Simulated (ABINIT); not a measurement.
# PbS (R3m): a self-consistent loop beyond G0W0, cycle by cycle, part 2 of 3

How far does self-consistency move the gap of PbS (R3m)?

ABINIT 10.8.3; LDA and many-body steps on it, plane waves. Known limits of the many-body steps: not at the basis limit; model gap, bands may invert with spin-orbit coupling; mesh may overstate the screening; no spin-orbit coupling; coarse k mesh.

So far. Step 5 (evGW0, cycle 1): Against G0W0 in ABINIT (4×4×4 mesh, 78 bands, screening to 130.6 eV, Godby-Needs plasmon pole), the gap moves by +0.086 eV. This first cycle still uses the starting levels; it takes the full correction, at all points of the mesh, and its linearised value is 0.696 eV. Step 6 (evGW0, cycle 2): Against the cycle before, the gap moves by −0.039 eV.

## Step 7: evGW0, cycle 3

Level of this step: evGW0 on LDA, plane waves, norm-conserving pseudopotentials (ABINIT).

run.abi reads:

```
acell 3*1.0 Angstrom
rprim 
  2.112661705785 1.219745804520 3.451916251808
  -2.112661705785 1.219745804520 3.451916251808
  0.000000000000 -2.439491609106 3.451916251784
ntypat 2
znucl 82 16
natom 2
typat 1 2
xred 
  0.980565780000 0.980565780000 0.980565780000
  0.475035550000 0.475035550000 0.475035550000
pp_dirpath "pseudos"
pseudos "Pb.upf, S.upf"
ecut 32
ngkpt 4 4 4
nshiftk 1
shiftk 0 0 0
kptopt 1
chksymbreak 0
istwfk *1
occopt 1
irdwfk 1
optdriver 4
nband 78
gwcalctyp 10
ecutsigx 32
symsigma 1
nkptgw 13
kptgw 
  0.0000000000 0.0000000000 0.0000000000
  0.2500000000 0.0000000000 0.0000000000
  0.5000000000 0.0000000000 0.0000000000
  0.2500000000 0.2500000000 0.0000000000
  0.5000000000 0.2500000000 0.0000000000
  -0.2500000000 0.2500000000 0.0000000000
  0.5000000000 0.5000000000 0.0000000000
  0.2500000000 0.2500000000 0.2500000000
  0.5000000000 0.2500000000 0.2500000000
  -0.2500000000 0.2500000000 0.2500000000
  0.5000000000 0.5000000000 0.2500000000
  -0.2500000000 0.5000000000 0.2500000000
  0.5000000000 0.5000000000 0.5000000000
bdgw 
  11 21
  11 21
  11 21
  11 21
  11 21
  11 21
  11 21
  11 21
  11 21
  11 21
  11 21
  11 21
  11 21
ecuteps 4.8
irdscr 1
ppmodel 1
irdqps 1
indata_prefix "in"
outdata_prefix "out"
tmpdata_prefix "tmp"
```

Command:

```console
> OMP_NUM_THREADS=1 mpirun -n 4 abinit run.abi > log
```

The program printed:

```text
.Version 10.8.3 of ABINIT. v10.8.2 released Aug 2026.

 Symmetries : space group R3 m (#160); Bravais hR (rhombohedral)
[... echo of the input left out ...]
== DATASET  1 ==================================================================
-   mpi_nproc: 4, omp_nthreads: 1 (-1 if OMP is not activated)

--- !DatasetInfo
iteration_state: {dtset: 1, }
dimensions: {natom: 2, nkpt: 13, mband: 78, nsppol: 1, nspinor: 1, nspden: 1, mpw: 3138, }
cutoff_energies: {ecut:  32.0, pawecutdg:  -1.0, }
[...]
.  kptgw no:  3; Maximum DeltaE = (  -0.002  -0.000) for band index: 11
[...]
.  kptgw no: 12; Maximum DeltaE = (   0.005  -0.002) for band index: 10
.  kptgw no: 13; Maximum DeltaE = (  -0.001   0.000) for band index: 11

== END DATASET(S) ==============================================================
================================================================================

 -outvars: echo values of variables after computation  --------
           etotal      0.0000000000E+00
            nband          78
             nkpt          13
          spgroup         160
 [... the other variables as echoed above ...]

 Calculation completed.
```

Run time: 2.9 min. Hardware: 4 MPI ranks of Arm Neoverse V1, shared host; peak memory 1.6 GiB.

Numbers from this step:

```yaml
quasiparticle_gap_on_the_mesh: 0.7460 eV
gap_of_the_density_functional_on_the_mesh: 0.3282 eV
k_of_the_valence_top: 0.5, 0, 0
k_of_the_conduction_bottom: 0.5, 0, 0
least_direct_quasiparticle_gap_on_the_computed_points: 0.7460 eV
```

Against the cycle before, the gap moves by +0.003 eV.

## Step 8: Screening, 4×4×4 mesh, 78 bands, screening to 130.6 eV

This step: RPA screening on LDA, plane waves, norm-conserving pseudopotentials.

run.abi reads:

```
acell 3*1.0 Angstrom
rprim 
  2.112661705785 1.219745804520 3.451916251808
  -2.112661705785 1.219745804520 3.451916251808
  0.000000000000 -2.439491609106 3.451916251784
ntypat 2
znucl 82 16
natom 2
typat 1 2
xred 
  0.980565780000 0.980565780000 0.980565780000
  0.475035550000 0.475035550000 0.475035550000
pp_dirpath "pseudos"
pseudos "Pb.upf, S.upf"
ecut 32
ngkpt 4 4 4
nshiftk 1
shiftk 0 0 0
kptopt 1
chksymbreak 0
istwfk *1
occopt 1
irdwfk 1
optdriver 3
nband 78
ecuteps 4.8
inclvkb 2
awtr 1
symchi 1
gwcalctyp 10
mbpt_sciss 0.614 eV
nqptdm 1
qptdm 
  0 0 0
indata_prefix "in"
outdata_prefix "out"
tmpdata_prefix "tmp"
```

The program printed:

```text
.Version 10.8.3 of ABINIT. v10.8.2 released Aug 2026.

 Symmetries : space group R3 m (#160); Bravais hR (rhombohedral)
[... echo of the input left out ...]
== DATASET  1 ==================================================================
-   mpi_nproc: 4, omp_nthreads: 1 (-1 if OMP is not activated)

--- !DatasetInfo
iteration_state: {dtset: 1, }
dimensions: {natom: 2, nkpt: 13, mband: 78, nsppol: 1, nspinor: 1, nspden: 1, mpw: 3138, }
cutoff_energies: {ecut:  32.0, pawecutdg:  -1.0, }
electrons: {nelect:   2.80000000E+01, charge:   0.00000000E+00, occopt:   1.00000000E+00, tsmear:   1.00000000E-02, }

 SCREENING: Calculation of the susceptibility and dielectric matrices

 Based on a program developped by R.W. Godby, V. Olevano, G. Onida, and L. Reining.
 Incorporated in ABINIT by V. Olevano, G.-M. Rignanese, and M. Torrent.
.Using double precision arithmetic ; gwpc =  8

[... cell and pseudopotentials left out ...]
--------------------------------------------------------------------------------

 ==== K-mesh for the wavefunctions ====
 Number of points in the irreducible wedge :    13
[... list of points left out ...]
 Together with  6 symmetry operations and time-reversal symmetry
 yields    64 points in the full Brillouin Zone.

 ==== Q-mesh for the screening function ====
 Number of points in the irreducible wedge :    13
[... list of points left out ...]
 Together with  6 symmetry operations and time-reversal symmetry
 yields    64 points in the full Brillouin Zone.

 setmesh: FFT mesh size selected  =    27x   27x   27
          total number of points  =        19683

 vcoul_init : cutoff-mode = AUXILIARY_FUNCTION
 q-points for optical limit:   1
     1)      0.000010    0.000020    0.000030

 Dielectric matrix will be calculated only for some
 selected q points provided by the user through the input variables
 nqptdm and qptdm

- screening: taking advantage of time-reversal symmetry
- Maximum band index for partially occupied states nbvw = 14
- Remaining bands to be divided among processors   nbcw = 64
- Number of bands treated by each node ~16

 rdqps: reading QP wavefunctions of the previous step
        looking for file in_QPS
 file not found, 1st iteration initialized with KS eigenelements

 screening : performing a first self-consistency
 update of the energies in W by a scissor operator
 applying a scissor operator of [eV] :   0.614

 Number of electrons calculated from density =   28.0000; Expected =   28.0000
 average of density, n =  0.077741
 r_s =    1.4535
 omega_plasma =   26.8956 [eV]

 calculating chi0 at frequencies [eV] :
  1    0.000000E+00    0.000000E+00
  2    0.000000E+00    2.689558E+01

--------------------------------------------------------------------------------
  q-point number  1        q = ( 0.000000, 0.000000, 0.000000) [r.l.u.]
--------------------------------------------------------------------------------
[... chi0 elements left out ...]
 For q-point:  0.000010 0.000020 0.000030
  dielectric constant =  35.2933
  dielectric constant without local fields =  37.3664

  Average fulfillment of the sum rule on Im[epsilon] for q-point    1 :     63.14  [%]
[... wings left out ...]
== END DATASET(S) ==============================================================
================================================================================

 -outvars: echo values of variables after computation  --------
           etotal      0.0000000000E+00
            nband          78
             nkpt          13
          spgroup         160
 [... the other variables as echoed above ...]

 Calculation completed.
```

It took 6.6 s on 4 MPI ranks; peak memory 0.79 GiB.

Numbers from this step:

```
ε∞ with local fields, on this mesh, along the program's q direction : 35.29
the same without local fields                                       : 37.37
plasma frequency                                                    : 26.90 eV
plane waves in the screening matrix                                 : 169
```

This screening uses the functional's bands under a rigid shift, the mean opening of the cycle before.

## Step 9: Screening, 4×4×4 mesh, 78 bands, screening to 130.6 eV

This step: RPA screening on LDA from quasiparticle energies, plane waves, norm-conserving pseudopotentials.

Changes to run.abi since step 8:

```diff
@@ -29,7 +29,18 @@
 symchi 1
+irdqps 1
 gwcalctyp 10
-mbpt_sciss 0.614 eV
-nqptdm 1
+nqptdm 12
 qptdm 
-  0 0 0
+  0.2500000000 0.0000000000 0.0000000000
+  0.5000000000 0.0000000000 0.0000000000
+  0.2500000000 0.2500000000 0.0000000000
+  0.5000000000 0.2500000000 0.0000000000
+  -0.2500000000 0.2500000000 0.0000000000
+  0.5000000000 0.5000000000 0.0000000000
+  0.2500000000 0.2500000000 0.2500000000
+  0.5000000000 0.2500000000 0.2500000000
+  -0.2500000000 0.2500000000 0.2500000000
+  0.5000000000 0.5000000000 0.2500000000
+  -0.2500000000 0.5000000000 0.2500000000
+  0.5000000000 0.5000000000 0.5000000000
 indata_prefix "in"
```

mrgscr.stdin reads:

```
2
merged
q0_SCR
out_SCR
1
```

Command:

```console
> OMP_NUM_THREADS=1 mpirun -n 4 abinit run.abi > log; mrgscr < mrgscr.stdin
```

The program printed:

```text
.Version 10.8.3 of ABINIT. v10.8.2 released Aug 2026.

 Symmetries : space group R3 m (#160); Bravais hR (rhombohedral)
[... echo of the input left out ...]
== DATASET  1 ==================================================================
-   mpi_nproc: 4, omp_nthreads: 1 (-1 if OMP is not activated)

--- !DatasetInfo
iteration_state: {dtset: 1, }
dimensions: {natom: 2, nkpt: 13, mband: 78, nsppol: 1, nspinor: 1, nspden: 1, mpw: 3138, }
cutoff_energies: {ecut:  32.0, pawecutdg:  -1.0, }
[...]
q-point number  1        q = ( 0.250000, 0.000000, 0.000000) [r.l.u.]
--------------------------------------------------------------------------------
[... chi0 elements left out ...]
  Average fulfillment of the sum rule on Im[epsilon] for q-point    2 :     81.22  [%]

--------------------------------------------------------------------------------
  q-point number  2        q = ( 0.500000, 0.000000, 0.000000) [r.l.u.]
--------------------------------------------------------------------------------
[... chi0 elements left out ...]
  Average fulfillment of the sum rule on Im[epsilon] for q-point    3 :     73.18  [%]

 [... 10 further q-points ...]
```

Wall time 37 s (4 MPI ranks); peak memory 0.8 GiB.

Numbers from this step:

* plasma frequency: 26.90 eV
* plane waves in the screening matrix: 169

This screening reads the quasiparticle levels of the cycle before.

## Step 10: evGW, cycle 1

This step: evGW on LDA, plane waves, norm-conserving pseudopotentials.

Changes to run.abi since step 9:

```diff
@@ -23,12 +23,10 @@
 irdwfk 1
-optdriver 3
+optdriver 4
 nband 78
-ecuteps 4.8
-inclvkb 2
-awtr 1
-symchi 1
-irdqps 1
 gwcalctyp 10
-nqptdm 12
-qptdm 
+ecutsigx 32
+symsigma 1
+nkptgw 13
+kptgw 
+  0.0000000000 0.0000000000 0.0000000000
   0.2500000000 0.0000000000 0.0000000000
@@ -45,2 +43,20 @@
   0.5000000000 0.5000000000 0.5000000000
+bdgw 
+  11 21
+  11 21
+  11 21
+  11 21
+  11 21
+  11 21
+  11 21
+  11 21
+  11 21
+  11 21
+  11 21
+  11 21
+  11 21
+ecuteps 4.8
+irdscr 1
+ppmodel 1
+irdqps 1
 indata_prefix "in"
```

Command:

```console
> OMP_NUM_THREADS=1 mpirun -n 4 abinit run.abi > log
```

The program printed:

```text
.Version 10.8.3 of ABINIT. v10.8.2 released Aug 2026.

 Symmetries : space group R3 m (#160); Bravais hR (rhombohedral)
[... echo of the input left out ...]
== DATASET  1 ==================================================================
-   mpi_nproc: 4, omp_nthreads: 1 (-1 if OMP is not activated)

--- !DatasetInfo
iteration_state: {dtset: 1, }
dimensions: {natom: 2, nkpt: 13, mband: 78, nsppol: 1, nspinor: 1, nspden: 1, mpw: 3138, }
cutoff_energies: {ecut:  32.0, pawecutdg:  -1.0, }
[...]
.  kptgw no:  3; Maximum DeltaE = (  -0.053   0.000) for band index:  1
[...]
.  kptgw no: 12; Maximum DeltaE = (  -0.104  -0.000) for band index: 11
.  kptgw no: 13; Maximum DeltaE = (  -0.067   0.000) for band index:  1

== END DATASET(S) ==============================================================
================================================================================

 -outvars: echo values of variables after computation  --------
           etotal      0.0000000000E+00
            nband          78
             nkpt          13
          spgroup         160
 [... the other variables as echoed above ...]

 Calculation completed.
```

The job ended after 2.9 min (4 MPI ranks; peak memory 1.6 GiB).

Numbers from this step:

| Property | Result |
| --- | --- |
| quasiparticle gap on the mesh | 0.8360 eV |
| gap of the density functional on the mesh | 0.3282 eV |
| k of the valence top | 0.5, 0.5, 0.5 |
| k of the conduction bottom | 0.5, 0.5, 0.5 |
| least direct quasiparticle gap on the computed points | 0.8360 eV |

Against G0W0 in ABINIT (4×4×4 mesh, 78 bands, screening to 130.6 eV, Godby-Needs plasmon pole), the gap moves by +0.140 eV.

## Step 11: Screening, 4×4×4 mesh, 78 bands, screening to 130.6 eV

This step: RPA screening on LDA, plane waves, norm-conserving pseudopotentials.

run.abi reads:

```
acell 3*1.0 Angstrom
rprim 
  2.112661705785 1.219745804520 3.451916251808
  -2.112661705785 1.219745804520 3.451916251808
  0.000000000000 -2.439491609106 3.451916251784
ntypat 2
znucl 82 16
natom 2
typat 1 2
xred 
  0.980565780000 0.980565780000 0.980565780000
  0.475035550000 0.475035550000 0.475035550000
pp_dirpath "pseudos"
pseudos "Pb.upf, S.upf"
ecut 32
ngkpt 4 4 4
nshiftk 1
shiftk 0 0 0
kptopt 1
chksymbreak 0
istwfk *1
occopt 1
irdwfk 1
optdriver 3
nband 78
ecuteps 4.8
inclvkb 2
awtr 1
symchi 1
gwcalctyp 10
mbpt_sciss 0.734 eV
nqptdm 1
qptdm 
  0 0 0
indata_prefix "in"
outdata_prefix "out"
tmpdata_prefix "tmp"
```

The program printed:

```text
.Version 10.8.3 of ABINIT. v10.8.2 released Aug 2026.

 Symmetries : space group R3 m (#160); Bravais hR (rhombohedral)
[... echo of the input left out ...]
== DATASET  1 ==================================================================
-   mpi_nproc: 4, omp_nthreads: 1 (-1 if OMP is not activated)

--- !DatasetInfo
iteration_state: {dtset: 1, }
dimensions: {natom: 2, nkpt: 13, mband: 78, nsppol: 1, nspinor: 1, nspden: 1, mpw: 3138, }
cutoff_energies: {ecut:  32.0, pawecutdg:  -1.0, }
[...]
[... chi0 elements left out ...]
 For q-point:  0.000010 0.000020 0.000030
  dielectric constant =  32.6423
  dielectric constant without local fields =  34.5220

  Average fulfillment of the sum rule on Im[epsilon] for q-point    1 :     63.36  [%]
[... wings left out ...]
== END DATASET(S) ==============================================================
================================================================================

 -outvars: echo values of variables after computation  --------
           etotal      0.0000000000E+00
            nband          78
             nkpt          13
          spgroup         160
 [... the other variables as echoed above ...]

 Calculation completed.
```

The job ended after 6.5 s (4 MPI ranks; peak memory 0.8 GiB).

This step gave:

```
ε∞ with local fields, on this mesh, along the program's q direction : 32.64
the same without local fields                                       : 34.52
plasma frequency                                                    : 26.90 eV
plane waves in the screening matrix                                 : 169
```

This screening uses the functional's bands under a rigid shift, the mean opening of the cycle before.

(Continued in part 3 of 3.)

[Paths, hosts, dates, memory and timing lines, banners, echoed tables and standing remarks are left out of the program output.]

[Logs are printed without paths, hosts, clocks, repeated set-up lines and the standing remarks that a program may print on its own settings, such as how far it seeks lower states.]

[Runs of the session that timed out or met a known fault of the program may be left out.]

[Hosts, paths, dates, database ids (printed as entryN), source tags and the programs' standing remarks are cut or masked in the printed files.]

[G0W0 gaps are taken among the corrected bands and points alone; a level outside them can change the order at an edge.]

[Where the unnamed code stands beside ABINIT at settings called matched, ABINIT's density can come from a denser mesh and the files from another edition; pairs whose starting gaps differed by over 0.03 eV were left out, so agreement reads better than it is.]
